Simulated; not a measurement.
### YbAg (Pm-3m): from the cell to its phonons

The structure is cubic, space group Pm-3m (No. 221). Conventional cell: a = 3.569 Å, b = 3.569 Å, c = 3.569 Å, α = 90.00°, β = 90.00°, γ = 90.00°. Nearest to Yb lie 8 Ag at 3.09 Å. Ag has 8 Yb at 3.09 Å nearest. Farther neighbours are not listed.

```xyz
2
Lattice="3.5695 0.0000 0.0000 0.0000 3.5695 0.0000 0.0000 0.0000 3.5695" Properties=species:S:1:pos:R:3 pbc="T T T"
Yb    1.7847    1.7847    1.7847
Ag    0.0000    0.0000    0.0000
```

* method: DFT PBEsol, scalar-relativistic, plane waves, PAW
* program: unnamed code
* settings of one run: cutoff 420 eV, 12×12×12 k-mesh, 4×4×4 q-mesh, Methfessel-Paxton occupations, smearing width 0.2 eV
* cost: 5 runs, 4.8 min in all on 4 threads of Intel Xeon 6975P-C (Granite Rapids), shared host (the runs of this entry)
* notes: With no gap, or one that is small against the smearing, the frequencies hang on the k mesh and the smearing, most of all near Kohn anomalies. The phonon runs are without spin polarisation, although the cell has an odd electron count. The 4f shell is treated without a U, so valence and screening may be off. Spin-orbit coupling is left out, which can matter for the heavy elements here. These are harmonic frequencies at zero temperature: anharmonic shifts, linewidths and thermal expansion are left out.
* space group after relaxation (within 0.01 Å): Pm-3m
* volume per atom: 22.7 Å³
* electronic character: no gap on this mesh
* highest optical mode at the zone centre (no LO-TO term): 109 cm⁻¹
* lowest optical zone-centre mode: 109 cm⁻¹
* lowest mode on the q mesh (acoustic modes at Γ apart): 29.4 cm⁻¹
* highest frequency on the path or at a solved wavevector: 116 cm⁻¹
* zero-point energy per atom: 14.5 meV
* heat capacity at 300 K: 24.6 J/(mol atoms K)
* vibrational entropy at 300 K: 51.3 J/(mol atoms K)
* Debye temperature (second moment): 152 K
* imaginary modes on the 4×4×4 q mesh: none

The structure is a minimum as far as tested: no mode is imaginary at the 10 irreducible wavevectors of the 4×4×4 mesh, and the softest away from the acoustic zeros lies at 29 cm⁻¹. The optical modes at Γ form one degenerate level at 109 cm⁻¹.

[Logs are printed without paths, hosts, clocks, repeated set-up lines and the standing remarks that a program may print on its own settings, such as how far it seeks lower states.]

[Hosts, paths, dates, database ids (printed as entryN), source tags and the programs' standing remarks are cut or masked in the printed files.]
